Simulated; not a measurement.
# Charge state +1 of Cd_Li in LiNbF6 (R-3)

One charge state (+1) of a substitutional impurity in LiNbF6 (R-3), run in a cell of 64 host atoms with 1 Li taken out and 1 Cd put in.

Main program and level: unnamed code; plane-wave PAW DFT, PBEsol; relaxation and single points of a defect supercell at fixed charge in a uniform background.

## Step 1: Set-up

The cell holds 64 atoms: 7 Li, 8 Nb, 48 F and 1 Cd. Its edges and angles: a = 11.121 Å, b = 11.121 Å, c = 11.121 Å, α = 60.0°, β = 60.0°, γ = 60.0°. It derives from LiNbF6 (space group R-3). Nearest the centre at fractional (0.250, 0.250, 0.750): Cd9 at 0.00 Å, F11 at 2.03 Å, F15 at 2.03 Å, F12 at 2.03 Å, F13 at 2.03 Å, F14 at 2.03 Å, F16 at 2.03 Å, Nb58 at 3.93 Å. The cell carries charge +1.

Coordinates:

```xyz
64
Lattice="5.5583 3.2091 9.0824 -5.5583 3.2091 9.0824 0.0000 -6.4182 9.0824" Properties=species:S:1:pos:R:3 pbc="T T T"
Li    0.0000    0.0000    6.8118
Nb    0.0000    0.0000    0.0000
F    -1.4406   -0.8177    7.9843
F     0.0121    1.6565    7.9843
F     1.4285   -0.8388    7.9843
F     1.4406    0.8177    5.6393
F    -0.0121   -1.6565    5.6393
F    -1.4285    0.8388    5.6393
Cd    0.0000   -3.2091   11.3530
Nb    0.0000   -3.2091    4.5412
F    -1.4406   -4.0268   12.5255
F     0.0121   -1.5526   12.5255
F     1.4285   -4.0478   12.5255
F     1.4406   -2.3914   10.1805
F    -0.0121   -4.8656   10.1805
F    -1.4285   -2.3703   10.1805
Li   -2.7791    1.6045   11.3530
Nb   -2.7791    1.6045    4.5412
F    -4.2198    0.7868   12.5255
F    -2.7670    3.2610   12.5255
F    -1.3507    0.7658   12.5255
F    -1.3385    2.4223   10.1805
F    -2.7913   -0.0519   10.1805
F    -4.2076    2.4433   10.1805
Li   -2.7791   -1.6045   15.8942
Nb   -2.7791   -1.6045    9.0824
F    -4.2198   -2.4223   17.0667
F    -2.7670    0.0519   17.0667
F    -1.3507   -2.4433   17.0667
F    -1.3385   -0.7868   14.7217
F    -2.7913   -3.2610   14.7217
F    -4.2076   -0.7658   14.7217
Li    2.7791    1.6045   11.3530
Nb    2.7791    1.6045    4.5412
F     1.3385    0.7868   12.5255
F     2.7913    3.2610   12.5255
F     4.2076    0.7658   12.5255
F     4.2198    2.4223   10.1805
F     2.7670   -0.0519   10.1805
F     1.3507    2.4433   10.1805
Li    2.7791   -1.6045   15.8942
Nb    2.7791   -1.6045    9.0824
F     1.3385   -2.4223   17.0667
F     2.7913    0.0519   17.0667
F     4.2076   -2.4433   17.0667
F     4.2198   -0.7868   14.7217
F     2.7670   -3.2610   14.7217
F     1.3507   -0.7658   14.7217
Li    0.0000    3.2091   15.8942
Nb    0.0000    3.2091    9.0824
F    -1.4406    2.3914   17.0667
F     0.0121    4.8656   17.0667
F     1.4285    2.3703   17.0667
F     1.4406    4.0268   14.7217
F    -0.0121    1.5526   14.7217
F    -1.4285    4.0478   14.7217
Li    0.0000    0.0000   20.4355
Nb    0.0000    0.0000   13.6236
F    -1.4406   -0.8177   21.6080
F     0.0121    1.6565   21.6080
F     1.4285   -0.8388   21.6080
F     1.4406    0.8177   19.2629
F    -0.0121   -1.6565   19.2629
F    -1.4285    0.8388   19.2629
```

The host's dielectric constants go in as inputs: 2.11 for the electrons alone, 6.37 with the ions, from a response run on this crystal (DFPT, PBEsol) at that run's own cell.

The cell's shortest repeat is 11.1 Å.

## Step 2: Relaxing the atoms, PBEsol

Each atom starts 0.05 Å or so off its site in a random direction: a symmetric start keeps its symmetry, and would miss off-centre moves and Jahn–Teller distortions. Forces are taken at one point at (¼, ¼, ¼). The cell holds 1 electron fewer than the neutral one, with a uniform background that keeps it neutral on the whole.

The input, qp1.relax/input.yaml:

```yaml
crystal:
  lattice:
    - [2.77914158, 1.60453816, 4.54121163]
    - [-2.77914158, 1.60453816, 4.54121163]
    - [0.0, -3.20907626, 4.54121165]
  atoms:
    - { symbol: Li, position: [0.5, 0.5, 0.5] }
    - { symbol: Nb, position: [0.0, 0.0, 0.0] }
    - { symbol: F, position: [0.2419393, 0.76031231, 0.7559414] }
    - { symbol: F, position: [0.76031231, 0.7559414, 0.2419393] }
    - { symbol: F, position: [0.7559414, 0.2419393, 0.76031231] }
    - { symbol: F, position: [0.7580607, 0.23968769, 0.2440586] }
    - { symbol: F, position: [0.23968769, 0.2440586, 0.7580607] }
    - { symbol: F, position: [0.2440586, 0.7580607, 0.23968769] }
  supercell: [2, 2, 2]
  defects: [{ substitution: { at: 8, symbol: Cd } }]
total_charge: 1
basis:
  ecutwfc: 420
  xc_grid: 2
hamiltonian:
  xc: pbesol
kpoints:
  mp_grid: { grid: [1, 1, 1], shift: [0.25, 0.25, 0.25] }
scf:
  occupations: { method: fixed }
  max_iter: 100
output:
  forces: true
  charged_corrections: { epsilon: 2.11, static_epsilon: 6.37 }
relax:
  f_tol: 0.02
  max_steps: 80
  random_displacement: { amplitude: 0.05, seed: 5401 }
checkpoint:
  write: "../qp1.relax.run"
  compress: false
  write_wavefunctions: true
  write_every: 100000
```

On the command line:

```bash
$ dft run input.yaml --threads 4 --pin off --max-ram 7536MiB --backend cpu --events-out ev --progress --plain --runs-dir out
```

Numbers of over 12 decimals in the logs are rounded to 6 here.

The log of the run:

```text
[... repeated set-up lines and file paths are left out, and long positions are rounded to six places ...]
Engine: dft, x86_64-unknown-linux-gnu
Pseudopotentials: kind: paw
Pseudopotential: Li, paw, valence charge 3, recommended cutoff 420 eV (normal), Li.paw
Pseudopotential: Nb, paw, valence charge 13, recommended cutoff 420 eV (normal), Nb.paw
Pseudopotential: F, paw, valence charge 7, recommended cutoff 420 eV (normal), F.paw
Pseudopotential: Cd, paw, valence charge 20, recommended cutoff 420 eV (normal), Cd.paw
Functional definition: PBEsol
  exchange = pbesol_x
  correlation = pbesol_c
Crystal: 64 atoms, lattice volume = 972.017 Å³
Basis set: ecut = 420 eV, 18907 PW (Γ), exchange–correlation on 150×150×150 points (8 copies of the dense FFT grid, shifted against one another)
Bands: 304, of which v1, the nominal top of the filled ones, is band 240 counted from 1 (239 counted from 0)
Symmetry: 1 space group operations
k-points: 1
Non-local potential: Li, projectors of the file, l = 0: 3, l = 1: 2, l = 2: 1
Non-local potential: Nb, projectors of the file, l = 0: 3, l = 1: 2, l = 2: 2, l = 3: 1
Non-local potential: F, projectors of the file, l = 0: 2, l = 1: 2, l = 2: 1
Non-local potential: Cd, projectors of the file, l = 0: 3, l = 1: 2, l = 2: 2, l = 3: 1
PAW form: soft (Blöchl's): semilocal exchange-correlation on the pseudo side does not see the compensation charge
PAW frozen core: Nb, regenerated for the run's functional, and the local potential with it (the file was generated under x = pbe(κ = 0.804, μ = 0.219515), c = pbe(β = 0.066725))
PAW frozen core: F, regenerated for the run's functional, and the local potential with it (the file was generated under x = pbe(κ = 0.804, μ = 0.219515), c = pbe(β = 0.066725))
PAW frozen core: Cd, regenerated for the run's functional, and the local potential with it (the file was generated under x = pbe(κ = 0.804, μ = 0.219515), c = pbe(β = 0.066725))
PAW one-centre angular grid: Li, 110 points (default); XC on 64 Gauss nodes
PAW one-centre angular grid: Nb, 590 points (default); XC on 64 Gauss nodes
PAW one-centre angular grid: F, 110 points (default); XC on 64 Gauss nodes
PAW one-centre angular grid: Cd, 590 points (default); XC on 64 Gauss nodes
Initial density: superposition of atomic densities (neutral atoms scaled as one to the charged cell's electrons: chi_scale 0, normalization atom), corrected by the library's trained network
Initial wavefunctions: pseudopotential atomic-orbital guess
Functional: x = pbesol(κ = 0.804, μ = 0.123457), c = pbesol(β = 0.046)
SCF iter   1: F=—  HF=-84055.720945 eV  |F-HF|=—  |Δ(HF+E_count)|=         —  Δρ=8.94e-3  dr2=7.43e-1  ethr=1.77e-3  ⟨swp⟩=5.0  Hψ=929  notcnv=0  defer=57
preconditioner: auto → Resta (q_TF=auto, 2.426 Å⁻¹)  ε∞=3.5  [insulator: Δε(μ)=4.403 eV  Ē_g=14.861 eV  n_scr=258 (ndim 8)  ℏωp=23.6 eV  f_vac=0.289  ε∞_Penn≈3.5]
SCF iter   2: F=—  HF=-84055.575765 eV  |F-HF|=—  |Δ(HF+E_count)|=   1.45e-1  Δρ=3.14e-3  dr2=7.19e-2  ethr=1.55e-4  ⟨swp⟩=2.0  Hψ=463  notcnv=0  defer=61
SCF iter   3: F=—  HF=-84055.560767 eV  |F-HF|=—  |Δ(HF+E_count)|=   1.50e-2  Δρ=7.47e-4  dr2=8.86e-3  ethr=1.50e-5  ⟨swp⟩=2.0  Hψ=394  notcnv=0  defer=62
SCF iter   4: F=—  HF=-84055.561856 eV  |F-HF|=—  |Δ(HF+E_count)|=   1.09e-3  Δρ=3.98e-4  dr2=1.53e-3  ethr=1.85e-6  ⟨swp⟩=2.0  Hψ=486  notcnv=0  defer=62
SCF iter   5: F=—  HF=-84055.561671 eV  |F-HF|=—  |Δ(HF+E_count)|=   1.85e-4  Δρ=1.43e-4  dr2=2.68e-4  ethr=3.18e-7  ⟨swp⟩=2.0  Hψ=443  notcnv=0  defer=62
SCF iter   6: F=—  HF=-84055.561665 eV  |F-HF|=—  |Δ(HF+E_count)|=   6.10e-6  Δρ=5.56e-5  dr2=4.23e-5  ethr=5.58e-8  ⟨swp⟩=2.0  Hψ=446  notcnv=0  defer=62
SCF iter   7: F=-84055.561667 eV  HF=-84055.561669 eV  |F-HF|=1.98e-6  |Δ(HF+E_count)|=   3.79e-6  Δρ=2.58e-5  dr2=7.68e-6  ethr=2.08e-9  ⟨swp⟩=4.0  Hψ=932  notcnv=0
SCF 1 converged in 7 iterations: F = -84055.561667 eV  dr2 = 7.68e-6
  greatest PAW one-centre occupation: 1.001 electrons in one spin orbital (limit 2), on the Cd atom at site 8 (counted from 0), in its partial waves of l = 1
relax step   1: F+E_penalty+E_count = -84055.56166704 eV  Δ(F+E_penalty+E_count) = +0.000e0 eV  max|allowed force component| = 3.579e0 eV/Å  Δτ_max = 0.0000 Å  (7 SCF iters, dr2 threshold 1.00e-5 eV, accepted)
[... the SCF cycles and remarks between the steps are left out from here to the last step ...]
relax step   2: F+E_penalty+E_count = -84057.35436417 eV  Δ(F+E_penalty+E_count) = -1.793e0 eV  max|allowed force component| = 1.303e0 eV/Å  Δτ_max = 0.1208 Å  (6 SCF iters, dr2 threshold 1.00e-4 eV, accepted)
relax step   3: F+E_penalty+E_count = -84057.52409845 eV  Δ(F+E_penalty+E_count) = -1.697e-1 eV  max|allowed force component| = 6.239e-1 eV/Å  Δτ_max = 0.1191 Å  (6 SCF iters, dr2 threshold 1.00e-4 eV, accepted)
relax step   4: F+E_penalty+E_count = -84057.66242097 eV  Δ(F+E_penalty+E_count) = -1.383e-1 eV  max|allowed force component| = 1.303e-1 eV/Å  Δτ_max = 0.1765 Å  (7 SCF iters, dr2 threshold 5.16e-5 eV, accepted)
relax step   5: F+E_penalty+E_count = -84057.78251825 eV  Δ(F+E_penalty+E_count) = -1.201e-1 eV  max|allowed force component| = 2.330e-1 eV/Å  Δτ_max = 0.2000 Å  (8 SCF iters, dr2 threshold 1.06e-6 eV, accepted)
relax step   6: F+E_penalty+E_count = -84057.85833004 eV  Δ(F+E_penalty+E_count) = -7.581e-2 eV  max|allowed force component| = 4.122e-2 eV/Å  Δτ_max = 0.1323 Å  (8 SCF iters, dr2 threshold 3.39e-6 eV, accepted)
relax step   7: F+E_penalty+E_count = -84057.86246081 eV  Δ(F+E_penalty+E_count) = -4.131e-3 eV  max|allowed force component| = 8.996e-2 eV/Å  Δτ_max = 0.0838 Å  (8 SCF iters, accepted)
relax step   8: F+E_penalty+E_count = -84057.86632578 eV  Δ(F+E_penalty+E_count) = -3.865e-3 eV  max|allowed force component| = 3.787e-2 eV/Å  Δτ_max = 0.0275 Å  (7 SCF iters, dr2 threshold 5.06e-7 eV, accepted)
SCF iter   1: F=—  HF=-84057.865942 eV  |F-HF|=—  |Δ(HF+E_count)|=         —  Δρ=3.97e-4  dr2=7.03e-4  ethr=6.71e-7  ⟨swp⟩=5.0  Hψ=623  notcnv=0  defer=62
SCF iter   2: F=—  HF=-84057.865826 eV  |F-HF|=—  |Δ(HF+E_count)|=   1.16e-4  Δρ=1.92e-4  dr2=1.19e-4  ethr=1.46e-7  ⟨swp⟩=2.0  Hψ=431  notcnv=0  defer=60
SCF iter   3: F=—  HF=-84057.865833 eV  |F-HF|=—  |Δ(HF+E_count)|=   7.22e-6  Δρ=8.01e-5  dr2=3.68e-5  ethr=2.48e-8  ⟨swp⟩=2.0  Hψ=471  notcnv=0  defer=46
SCF iter   4: F=—  HF=-84057.867172 eV  |F-HF|=—  |Δ(HF+E_count)|=   1.34e-3  Δρ=1.93e-5  dr2=2.53e-6  ethr=7.66e-9  ⟨swp⟩=2.0  Hψ=485  notcnv=0  defer=46
SCF iter   5: F=—  HF=-84057.867172 eV  |F-HF|=—  |Δ(HF+E_count)|=   2.44e-7  Δρ=4.38e-6  dr2=1.95e-7  ethr=5.27e-10  ⟨swp⟩=2.0  Hψ=466  notcnv=0  defer=46
SCF iter   6: F=-84057.867172 eV  HF=-84057.867172 eV  |F-HF|=4.60e-8  |Δ(HF+E_count)|=   2.94e-8  Δρ=3.36e-6  dr2=8.68e-8  ethr=2.08e-11  ⟨swp⟩=4.0  Hψ=928  notcnv=0
SCF 9 converged in 6 iterations: F = -84057.867172 eV  dr2 = 8.68e-8
relax step   9: F+E_penalty+E_count = -84057.86717219 eV  Δ(F+E_penalty+E_count) = -8.464e-4 eV  max|allowed force component| = 2.459e-3 eV/Å  Δτ_max = 0.0057 Å  (6 SCF iters, accepted)
NSCF: frozen V_eff on 1 k-points
the band table was solved once a step of the walk had ended and its energy, with any forces and stress, was formed, with the checks that follow a solve (1212 applications of the Hamiltonian). They found nothing against the state; [...]
SCF converged after 6 iterations
Free energy (F): -84057.867172 eV
Harris-Foulkes:  -84057.867172 eV  (|F-HF|=4.60e-8)
Internal energy: -84057.867172 eV  (E = F + TS)
E sigma→0 (E₀):  -84057.867172 eV
Fermi energy:    -0.642305 eV
--- Per-component energies (eV) ---
  E_band       = -6131.200038
  E_kinetic    = 13649.439501
  E_local      = -52662.241475  (includes V_loc(G=0)·N_el)
  E_nonlocal   = 4260.471815
  E_hartree    = 20044.581929
  E_xc         = -5387.779579
  E_vxc        = -6840.013458  (∫ρ·V_xc dr)
  E_paw        = -37568.958988  (= ΣΔE_a)
  E_vpaw       = -4628.124730  (= ΣTr[D̂ρ^β])
  E_aug_tail   = 0.097895  (compensation charges beyond the density's cutoff)
  E_ewald      = -26397.367148
  E_core_change = 3.888878  (= ΣΔE_core)
  E_smearing   = -0.000000  (= −TS)
  E_closure    = 0.000000  (closes the sum)
  E_deformation_potential = 9.920982  (in the stress; not in F)
  Σ components = -84057.867172   (vs F -84057.867172, Δ=0.00e0)
--- Forces (eV/Å), atoms counted from 1 ---
  atom   1  Li     0.00073356     0.00004244     0.00015562
  atom   2  Nb    -0.00067557     0.00166319     0.00074328
  [... 6 atoms left out ...]
  atom   9  Cd     0.00112747    -0.00072997     0.00116179
  [... 1 atom left out ...]
  atom  11  F     -0.00054972    -0.00060002    -0.00045019
  atom  12  F     -0.00053345     0.00033918    -0.00025064
  atom  13  F     -0.00055343     0.00052120     0.00023052
  atom  14  F      0.00026043     0.00035530     0.00039674
  atom  15  F      0.00070096    -0.00033274    -0.00001128
  atom  16  F      0.00032352    -0.00033636    -0.00064751
  [... 1 atom left out ...]
  atom  18  Nb     0.00209493    -0.00059271    -0.00204007
  [... 15 atoms left out ...]
  atom  34  Nb    -0.00196303     0.00205745    -0.00041197
  [... 23 atoms left out ...]
  atom  58  Nb    -0.00047070    -0.00117431    -0.00119419
  [... 6 atoms left out ...]
  max |Σ_I F_I| component: 6.22e-5 eV/Å
--- Charged-cell corrections in eV (Makov–Payne, q = +1.000 e, ε = 6.370) ---
  F (periodic)     = -84057.867172  (uncorrected; the corrections below are reported, never added to it)
  E_corr1          = +0.329557  (monopole, q²α_M/2εL)
  F Makov-Payne    = -84057.537615  (F + E_corr1; no measured alignment; for a localised charge, not one spread in a band: unchecked)
  no potential alignment in this run, which stands beside a crystal: run the host's input off dft write-host-input, and read the two finished runs by dft place-levels (neither reads a slab, a wire or a sheet, whose cell leaves a vacuum)
--- Band table (eV) ---
  k-point 0: bands = ["-98.5400", "-59.6894", "-59.6862", "-59.6861", [... 296 left out ...] "12.2073", "12.2081", "12.7039", "12.8135"]
--- Relaxed structure (9 steps of the walk, 9 accepted, 0 SCFs on fresh bases) ---
  F+E_penalty+E_count = -84057.86717219 eV   max|allowed force component| = 2.459e-3 eV/Å
  atoms:
    - { symbol: Li, position: [0.250436, 0.249314, 0.250170] }
    - { symbol: Nb, position: [-0.007463, -0.007896, 0.007764] }
    [... 6 atoms left out ...]
    - { symbol: Cd, position: [0.250475, 0.249294, 0.750178] }
    [... 1 atom left out ...]
    - { symbol: F, position: [0.115422, 0.426110, 0.846947] }
    - { symbol: F, position: [0.427467, 0.345877, 0.615015] }
    - { symbol: F, position: [0.347207, 0.113785, 0.927053] }
    - { symbol: F, position: [0.385580, 0.072519, 0.653351] }
    - { symbol: F, position: [0.073500, 0.152697, 0.885364] }
    - { symbol: F, position: [0.153736, 0.384770, 0.573341] }
    [... 1 atom left out ...]
    - { symbol: Nb, position: [-0.007142, 0.507226, 0.007423] }
    [... 15 atoms left out ...]
    - { symbol: Nb, position: [0.507706, -0.008422, 0.008140] }
    [... 23 atoms left out ...]
    - { symbol: Nb, position: [0.508470, 0.506440, 0.492599] }
    [... 6 atoms left out ...]
```

It took 79 s on 4 threads of Intel Xeon 6975P-C (Granite Rapids), shared host; peak memory 2 GiB; 4.7 min of CPU time.

The steps of the relaxation:

```tsv
step	energy less that of the first step (eV)	largest force component (eV/Å)
1	0.0000	3.5793
2	-1.7927	1.3029
3	-1.9624	0.6239
4	-2.1008	0.1303
5	-2.2209	0.2330
6	-2.2967	0.0412
7	-2.3008	0.0900
8	-2.3047	0.0379
9	-2.3055	0.0025
```

The atoms that moved most (Å, from the sites as typed, ahead of the random displacement, the mean shift of all atoms taken out):

```tsv
atom	dx	dy	dz	length
F15	-0.435	-0.089	-0.084	0.452
F12	0.435	0.089	0.085	0.452
F13	-0.138	-0.421	0.082	0.450
F11	-0.293	0.331	0.086	0.450
F16	0.138	0.421	-0.082	0.450
F14	0.293	-0.330	-0.085	0.449
F52	0.374	-0.059	-0.024	0.379
F51	-0.135	0.354	-0.023	0.379
```

The largest force component ends at 0.0025 eV/Å, within the tolerance of 0.02 eV/Å. The energy fell by 2.31 eV, counted from the randomly displaced start.

Neighbours of Cd9 at the end:

```tsv
atom	distance (Å)
F16	2.197
F11	2.197
F14	2.197
F13	2.197
F15	2.197
F12	2.197
Nb2	4.050
Nb58	4.050
Nb26	4.050
Nb18	4.050
Nb34	4.051
Nb42	4.051
```

(Part 1 of 2 ends here.)

[Logs are printed without paths, hosts, clocks, repeated set-up lines and the standing remarks that a program may print on its own settings, such as how far it seeks lower states.]

[Hosts, paths, dates, database ids (printed as entryN), source tags and the programs' standing remarks are cut or masked in the printed files.]

[A defect's name tells the site on which it was built; relaxed atoms can leave that site.]

[For some hosts the program warned that the k-mesh of the response run may be too coarse for force constants and the static dielectric constant; such warnings are not shown here.]
